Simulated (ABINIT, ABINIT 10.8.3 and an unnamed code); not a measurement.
# Do two plane-wave codes agree on K2NaScF6 (Fm-3m)?

Wanted: a cross-check of GW on K2NaScF6 (Fm-3m) between programs and kinds of potentials.

Main program and level: ABINIT 10.8.3 and the unnamed code; LDA and many-body steps on it, plane waves.

**1. The starting structure**

The structure is cubic, space group Fm-3m (No. 225). The conventional cell has a = 8.472 Å, b = 8.472 Å, c = 8.472 Å, α = 90.00°, β = 90.00°, γ = 90.00°. Nearest to K lie 12 F at 3.00 Å. Nearest to Na lie 6 F at 2.25 Å. Nearest to Sc lie 6 F at 1.98 Å. Nearest to F lie 1 Sc at 1.98 Å and 1 Na at 2.25 Å and 4 K at 3.00 Å. Farther neighbours and most contacts between anions are not listed.

The cell and positions come from the Crystallography Open Database and are kept as given unless a step says otherwise.

**2. Empty states on the mesh, 2×2×2 mesh, 541 bands**

This step: ABINIT 10.8.3; DFT, LDA, plane waves, norm-conserving pseudopotentials.

The sums over transitions need many empty states on a uniform mesh; this step solves for them.

Input file run.abi:

```
acell 3*1.0 Angstrom
rprim 
  -0.000000000000 4.235850000000 4.235850000000
  4.235850000000 -0.000000000000 4.235850000000
  4.235850000000 4.235850000000 -0.000000000000
ntypat 4
znucl 19 11 21 9
natom 10
typat 1 1 2 3 4 4 4 4 4 4
xred 
  0.250000000000 0.250000000000 0.250000000000
  0.750000000000 0.750000000000 0.750000000000
  0.500000000000 0.500000000000 0.500000000000
  0.000000000000 0.000000000000 0.000000000000
  0.765800000000 0.234200000000 0.234200000000
  0.234200000000 0.765800000000 0.234200000000
  0.234200000000 0.765800000000 0.765800000000
  0.765800000000 0.234200000000 0.765800000000
  0.234200000000 0.234200000000 0.765800000000
  0.765800000000 0.765800000000 0.234200000000
pp_dirpath "pseudos"
pseudos "K.upf, Na.upf, Sc.upf, F.upf"
ecut 38
ngkpt 2 2 2
nshiftk 1
shiftk 0 0 0
kptopt 1
chksymbreak 0
iscf -2
irdden 1
istwfk *1
nband 541
nbdbuf 48
tolwfr 1e-09
nstep 60
prtvol 0
indata_prefix "in"
outdata_prefix "out"
tmpdata_prefix "tmp"
```

The run is started by

```sh
> OMP_NUM_THREADS=1 mpirun -n 3 abinit run.abi > log
```

Numbers of over 12 decimals in the logs are rounded to 6 here.

Output:

```text
.Version 10.8.3 of ABINIT. v10.8.2 released Aug 2026.

 Symmetries : space group Fm -3 m (#225); Bravais cF (face-center cubic)
[... echo of the input left out ...]
== DATASET  1 ==================================================================
-   mpi_nproc: 3, omp_nthreads: 1 (-1 if OMP is not activated)

--- !DatasetInfo
iteration_state: {dtset: 1, }
dimensions: {natom: 10, nkpt: 3, mband: 541, nsppol: 1, nspinor: 1, nspden: 1, mpw: 11575, }
cutoff_energies: {ecut:  38.0, pawecutdg:  -1.0, }
[...]
4.34258    4.34259    4.36237    4.36237    4.36238    4.37515    4.39678    4.39682
   4.40724    4.40725    4.40741    4.40795    4.40798    4.40816    4.40913    4.41026
   4.41027    4.41040    4.41095    4.41717    4.48559
 prteigrs : prtvol=0 or 1, do not print more k-points.

== END DATASET(S) ==============================================================
================================================================================

 -outvars: echo values of variables after computation  --------
            nband         541
             nkpt           3
          spgroup         225
 [... the other variables as echoed above ...]

 Calculation completed.
```

Elapsed: 10 min, on 3 MPI ranks of Arm Neoverse V1, shared host; peak memory 0.76 GiB; 30 min of CPU time.

Numbers from this step:

- gap: 6.651 eV
- k of the valence top: 0, 0, 0
- k of the conduction bottom: 0, 0, 0
- least direct gap: 6.651 eV
- k points computed: 3
- lowest point of the top converged band, above the valence top: 115.2065 eV

On this mesh the gap is 6.651 eV.

The density comes from a self-consistent run that is not shown.

**3. Screening, 2×2×2 mesh, 225 bands, screening to 141.5 eV**

The RPA dielectric matrix is built and inverted for each q.

This step: RPA screening on LDA, plane waves, norm-conserving pseudopotentials.

Edit run.abi of step 2 so:

```diff
@@ -28,10 +28,11 @@
 chksymbreak 0
-iscf -2
-irdden 1
 istwfk *1
-nband 541
-nbdbuf 48
-tolwfr 1e-09
-nstep 60
-prtvol 0
+occopt 1
+irdwfk 1
+optdriver 3
+nband 225
+ecuteps 5.2
+inclvkb 2
+awtr 1
+symchi 1
 indata_prefix "in"
```

The run is started by

```sh
> OMP_NUM_THREADS=1 mpirun -n 4 abinit run.abi > log
```

Output:

```text
.Version 10.8.3 of ABINIT. v10.8.2 released Aug 2026.

 Symmetries : space group Fm -3 m (#225); Bravais cF (face-center cubic)
[... echo of the input left out ...]
== DATASET  1 ==================================================================
-   mpi_nproc: 4, omp_nthreads: 1 (-1 if OMP is not activated)

--- !DatasetInfo
iteration_state: {dtset: 1, }
dimensions: {natom: 10, nkpt: 3, mband: 225, nsppol: 1, nspinor: 1, nspden: 1, mpw: 11575, }
cutoff_energies: {ecut:  38.0, pawecutdg:  -1.0, }
electrons: {nelect:   8.00000000E+01, charge:   0.00000000E+00, occopt:   1.00000000E+00, tsmear:   1.00000000E-02, }

 SCREENING: Calculation of the susceptibility and dielectric matrices

 Based on a program developped by R.W. Godby, V. Olevano, G. Onida, and L. Reining.
 Incorporated in ABINIT by V. Olevano, G.-M. Rignanese, and M. Torrent.
.Using double precision arithmetic ; gwpc =  8

[... cell and pseudopotentials left out ...]
--------------------------------------------------------------------------------

 ==== K-mesh for the wavefunctions ====
 Number of points in the irreducible wedge :     3
[... list of points left out ...]
 Together with 48 symmetry operations and time-reversal symmetry
 yields     8 points in the full Brillouin Zone.

 ==== Q-mesh for the screening function ====
 Number of points in the irreducible wedge :     3
[... list of points left out ...]
 Together with 48 symmetry operations and time-reversal symmetry
 yields     8 points in the full Brillouin Zone.

 setmesh: FFT mesh size selected  =    45x   45x   45
          total number of points  =        91125

 vcoul_init : cutoff-mode = AUXILIARY_FUNCTION
 q-points for optical limit:   1
     1)      0.000010    0.000020    0.000030

- screening: taking advantage of time-reversal symmetry
- Maximum band index for partially occupied states nbvw = 40
- Remaining bands to be divided among processors   nbcw = 185
- Number of bands treated by each node ~46

 Number of electrons calculated from density =   80.0000; Expected =   80.0000
 average of density, n =  0.077990
 r_s =    1.4520
 omega_plasma =   26.9387 [eV]

 calculating chi0 at frequencies [eV] :
  1    0.000000E+00    0.000000E+00
  2    0.000000E+00    2.693869E+01

--------------------------------------------------------------------------------
  q-point number  1        q = ( 0.000000, 0.000000, 0.000000) [r.l.u.]
--------------------------------------------------------------------------------
[... chi0 elements left out ...]
 For q-point:  0.000010 0.000020 0.000030
  dielectric constant =   2.0606
  dielectric constant without local fields =   2.2748

  Average fulfillment of the sum rule on Im[epsilon] for q-point    1 :     50.90  [%]
[... wings left out ...]
  q-point number  2        q = ( 0.500000, 0.000000, 0.000000) [r.l.u.]
--------------------------------------------------------------------------------
[... chi0 elements left out ...]
  Average fulfillment of the sum rule on Im[epsilon] for q-point    2 :     55.02  [%]

 [... 1 further q-points ...]
```

Wall time 2 min (4 MPI ranks); peak memory 2.6 GiB; 7.9 min of CPU time.

This step gave:

```
ε∞ with local fields, on this mesh, along the program's q direction : 2.061
the same without local fields                                       : 2.275
plasma frequency                                                    : 26.94 eV
plane waves in the screening matrix                                 : 561
```

Local fields lower ε∞ by 9 %. On a Γ-centred mesh this coarse the value itself is usually too large, while a short band sum pulls it down.

**4. ABINIT, norm-conserving, Godby-Needs plasmon pole**

The self-energy is evaluated for the states that the input lists, and the levels follow from it, in one-shot runs by the linearised quasiparticle equation.

This step: G0W0 on LDA, plane waves, norm-conserving pseudopotentials.

Edit run.abi of step 3 so:

```diff
@@ -31,8 +31,15 @@
 irdwfk 1
-optdriver 3
+optdriver 4
 nband 225
+gwcalctyp 0
+ecutsigx 38
+symsigma 1
+nkptgw 1
+kptgw 
+  0.0000000000 0.0000000000 0.0000000000
+bdgw 
+  38 44
 ecuteps 5.2
-inclvkb 2
-awtr 1
-symchi 1
+irdscr 1
+ppmodel 1
 indata_prefix "in"
```

Output:

```text
.Version 10.8.3 of ABINIT. v10.8.2 released Aug 2026.

 Symmetries : space group Fm -3 m (#225); Bravais cF (face-center cubic)
[... echo of the input left out ...]
== DATASET  1 ==================================================================
-   mpi_nproc: 4, omp_nthreads: 1 (-1 if OMP is not activated)

--- !DatasetInfo
iteration_state: {dtset: 1, }
dimensions: {natom: 10, nkpt: 3, mband: 225, nsppol: 1, nspinor: 1, nspden: 1, mpw: 11575, }
cutoff_energies: {ecut:  38.0, pawecutdg:  -1.0, }
electrons: {nelect:   8.00000000E+01, charge:   0.00000000E+00, occopt:   1.00000000E+00, tsmear:   1.00000000E-02, }

 SIGMA: Calculation of the GW corrections

 Based on a program developped by R.W. Godby, V. Olevano, G. Onida, and L. Reining.
 Incorporated in ABINIT by V. Olevano, G.-M. Rignanese, and M. Torrent.
.Using double precision arithmetic ; gwpc =  8

[... cell and pseudopotentials left out ...]
--------------------------------------------------------------------------------

 ==== K-mesh for the wavefunctions ====
 Number of points in the irreducible wedge :     3
[... list of points left out ...]
 Together with 48 symmetry operations and time-reversal symmetry
 yields     8 points in the full Brillouin Zone.

 ==== Q-mesh for screening function ====
 Number of points in the irreducible wedge :     3
[... list of points left out ...]
 Together with 48 symmetry operations and time-reversal symmetry
 yields     8 points in the full Brillouin Zone.

 vcoul_init : cutoff-mode = AUXILIARY_FUNCTION
 q-points for optical limit:   1
     1)      0.000010    0.000020    0.000030
 setmesh: FFT mesh size selected  =    64x   64x   64
          total number of points  =       262144

 Number of electrons calculated from density =   80.0000; Expected =   80.0000
 average of density, n =  0.077990
 r_s =    1.4520
 omega_plasma =   26.9387 [eV]

 === KS Band Gaps ===
  >>>> For spin  1
   Minimum direct gap =   6.6506 [eV], located at k-point      :   0.0000  0.0000  0.0000
   Fundamental gap    =   6.6506 [eV], Top of valence bands at :   0.0000  0.0000  0.0000
                                       Bottom of conduction at :   0.0000  0.0000  0.0000
 SIGMA fundamental parameters:
 PLASMON POLE MODEL  1
 number of plane-waves for SigmaX                11575
 number of plane-waves for SigmaC and W            561
 number of plane-waves for wavefunctions         11575
 number of bands                                   225
 number of independent spin polarizations            1
 number of spinorial components                      1
 number of k-points in IBZ                           3
 number of q-points in IBZ                           3
 number of symmetry operations                      48
 number of k-points in BZ                            8
 number of q-points in BZ                            8
 number of frequencies for dSigma/dE                 9
 frequency step for dSigma/dE [eV]                0.25
 number of omega for Sigma on real axis              0
 max omega for Sigma on real axis  [eV]           0.00
 zcut for avoiding poles [eV]                     0.10

 EPSILON^-1 parameters (SCR file):
 dimension of the eps^-1 matrix on file            561
 dimension of the eps^-1 matrix used               561
 number of plane-waves for wavefunctions         11575
 number of bands                                   225
 number of q-points in IBZ                           3
 number of frequencies                               2
 number of real frequencies                          1
 number of imag frequencies                          1

 matrix elements of self-energy operator (all in [eV])

 Perturbative Calculation

--- !SelfEnergy_ee
iteration_state: {dtset: 1, }
kpoint     : [   0.000,    0.000,    0.000, ]
spin       : 1
KS_gap     :    6.651
QP_gap     :   10.407
Delta_QP_KS:    3.756
data: !SigmaeeData |
     Band     E0 <VxcDFT>   SigX SigC(E0)      Z dSigC/dE  Sig(E)    E-E0       E
       38  -0.630 -22.370 -29.691   5.105   0.809  -0.236 -24.163  -1.793  -2.424
       39  -0.630 -22.370 -29.691   5.105   0.809  -0.236 -24.163  -1.793  -2.424
       40  -0.630 -22.370 -29.691   5.105   0.809  -0.236 -24.163  -1.793  -2.424
       41   6.020  -9.648  -4.723  -2.735   0.896  -0.116  -7.685   1.963   7.983
       42   6.774 -18.434 -10.215  -3.841   0.834  -0.199 -14.782   3.652  10.426
       43   6.774 -18.434 -10.215  -3.841   0.834  -0.199 -14.782   3.652  10.426
       44   6.774 -18.434 -10.215  -3.841   0.834  -0.199 -14.782   3.652  10.426

== END DATASET(S) ==============================================================
================================================================================

 -outvars: echo values of variables after computation  --------
           etotal      0.0000000000E+00
            nband         225
             nkpt           3
          spgroup         225
 [... the other variables as echoed above ...]

 Calculation completed.
```

Elapsed: 24 s, on 4 MPI ranks; peak memory 1.9 GiB; 96 s of CPU time.

Numbers from this step:

| Item | Value |
| --- | --- |
| G0W0 gap on the points computed | 10.41 eV |
| starting gap on the mesh | 6.651 eV |
| k of the valence top | 0, 0, 0 |
| k of the conduction bottom | 0, 0, 0 |
| Z at the valence top | 0.809 |
| Z at the conduction bottom | 0.896 |
| least direct G0W0 gap on the computed points | 10.41 eV |

The gap on the mesh goes from 6.65 eV to 10.41 eV, a correction of +3.76 eV.

**5. Screening, 2×2×2 mesh, 225 bands, screening to 141.5 eV**

This step: RPA screening on LDA, plane waves, norm-conserving pseudopotentials.

Edit run.abi of step 4 so:

```diff
@@ -31,15 +31,14 @@
 irdwfk 1
-optdriver 4
+optdriver 3
 nband 225
-gwcalctyp 0
-ecutsigx 38
-symsigma 1
-nkptgw 1
-kptgw 
-  0.0000000000 0.0000000000 0.0000000000
-bdgw 
-  38 44
 ecuteps 5.2
-irdscr 1
-ppmodel 1
+inclvkb 2
+awtr 1
+symchi 1
+gwcalctyp 2
+nfreqre 16
+freqremax 40 eV
+nfreqim 8
+spmeth 1
+nomegasf 120
 indata_prefix "in"
```

Output:

```text
.Version 10.8.3 of ABINIT. v10.8.2 released Aug 2026.

 Symmetries : space group Fm -3 m (#225); Bravais cF (face-center cubic)
[... echo of the input left out ...]
== DATASET  1 ==================================================================
-   mpi_nproc: 4, omp_nthreads: 1 (-1 if OMP is not activated)

--- !DatasetInfo
iteration_state: {dtset: 1, }
dimensions: {natom: 10, nkpt: 3, mband: 225, nsppol: 1, nspinor: 1, nspden: 1, mpw: 11575, }
cutoff_energies: {ecut:  38.0, pawecutdg:  -1.0, }
electrons: {nelect:   8.00000000E+01, charge:   0.00000000E+00, occopt:   1.00000000E+00, tsmear:   1.00000000E-02, }

 SCREENING: Calculation of the susceptibility and dielectric matrices

 Based on a program developped by R.W. Godby, V. Olevano, G. Onida, and L. Reining.
 Incorporated in ABINIT by V. Olevano, G.-M. Rignanese, and M. Torrent.
.Using double precision arithmetic ; gwpc =  8

[... cell and pseudopotentials left out ...]
--------------------------------------------------------------------------------

 ==== K-mesh for the wavefunctions ====
 Number of points in the irreducible wedge :     3
[... list of points left out ...]
 Together with 48 symmetry operations and time-reversal symmetry
 yields     8 points in the full Brillouin Zone.

 ==== Q-mesh for the screening function ====
 Number of points in the irreducible wedge :     3
[... list of points left out ...]
 Together with 48 symmetry operations and time-reversal symmetry
 yields     8 points in the full Brillouin Zone.

 setmesh: FFT mesh size selected  =    45x   45x   45
          total number of points  =        91125

 vcoul_init : cutoff-mode = AUXILIARY_FUNCTION
 q-points for optical limit:   1
     1)      0.000010    0.000020    0.000030

- screening: taking advantage of time-reversal symmetry
- Maximum band index for partially occupied states nbvw = 40
- Remaining bands to be divided among processors   nbcw = 185
- Number of bands treated by each node ~46

 Number of electrons calculated from density =   80.0000; Expected =   80.0000
 average of density, n =  0.077990
 r_s =    1.4520
 omega_plasma =   26.9387 [eV]

 calculating chi0 at frequencies [eV] :
  1    0.000000E+00    0.000000E+00
  2    2.666667E+00    0.000000E+00
  3    5.333333E+00    0.000000E+00
[...]
23    0.000000E+00    6.860815E+01
 24    0.000000E+00    9.660102E+01

--------------------------------------------------------------------------------
  q-point number  1        q = ( 0.000000, 0.000000, 0.000000) [r.l.u.]
--------------------------------------------------------------------------------
[... chi0 elements left out ...]
  [... further frequencies ...]

 No. of calculated frequencies >  15, stop printing
 For q-point:  0.000010 0.000020 0.000030
  dielectric constant =   2.0624
  dielectric constant without local fields =   2.2772

  Average fulfillment of the sum rule on Im[epsilon] for q-point    1 :     50.90  [%]
[... wings left out ...]
  q-point number  2        q = ( 0.500000, 0.000000, 0.000000) [r.l.u.]
--------------------------------------------------------------------------------
[... chi0 elements left out ...]
  [... further frequencies ...]

 No. of calculated frequencies >  15, stop printing
  Average fulfillment of the sum rule on Im[epsilon] for q-point    2 :     55.02  [%]

 [... 1 further q-points ...]
```

Run time: 2.7 min. Hardware: 4 MPI ranks; peak memory 4.4 GiB.

This step gave:

| Property | Result |
| --- | --- |
| ε∞ with local fields, on this mesh, along the program's q direction | 2.062 |
| the same without local fields | 2.277 |
| plasma frequency | 26.94 eV |
| plane waves in the screening matrix | 561 |

[end of part 1 of 2]

[Paths, hosts, dates, memory and timing lines, banners, echoed tables and standing remarks are left out of the program output.]

[Logs are printed without paths, hosts, clocks, repeated set-up lines and the standing remarks that a program may print on its own settings, such as how far it seeks lower states.]

[Runs of the session that timed out or met a known fault of the program may be left out.]

[Hosts, paths, dates, database ids (printed as entryN), source tags and the programs' standing remarks are cut or masked in the printed files.]

[G0W0 gaps are taken among the corrected bands and points alone; a level outside them can change the order at an edge.]

[Where the unnamed code stands beside ABINIT at settings called matched, ABINIT's density can come from a denser mesh and the files from another edition; pairs whose starting gaps differed by over 0.03 eV were left out, so agreement reads better than it is.]
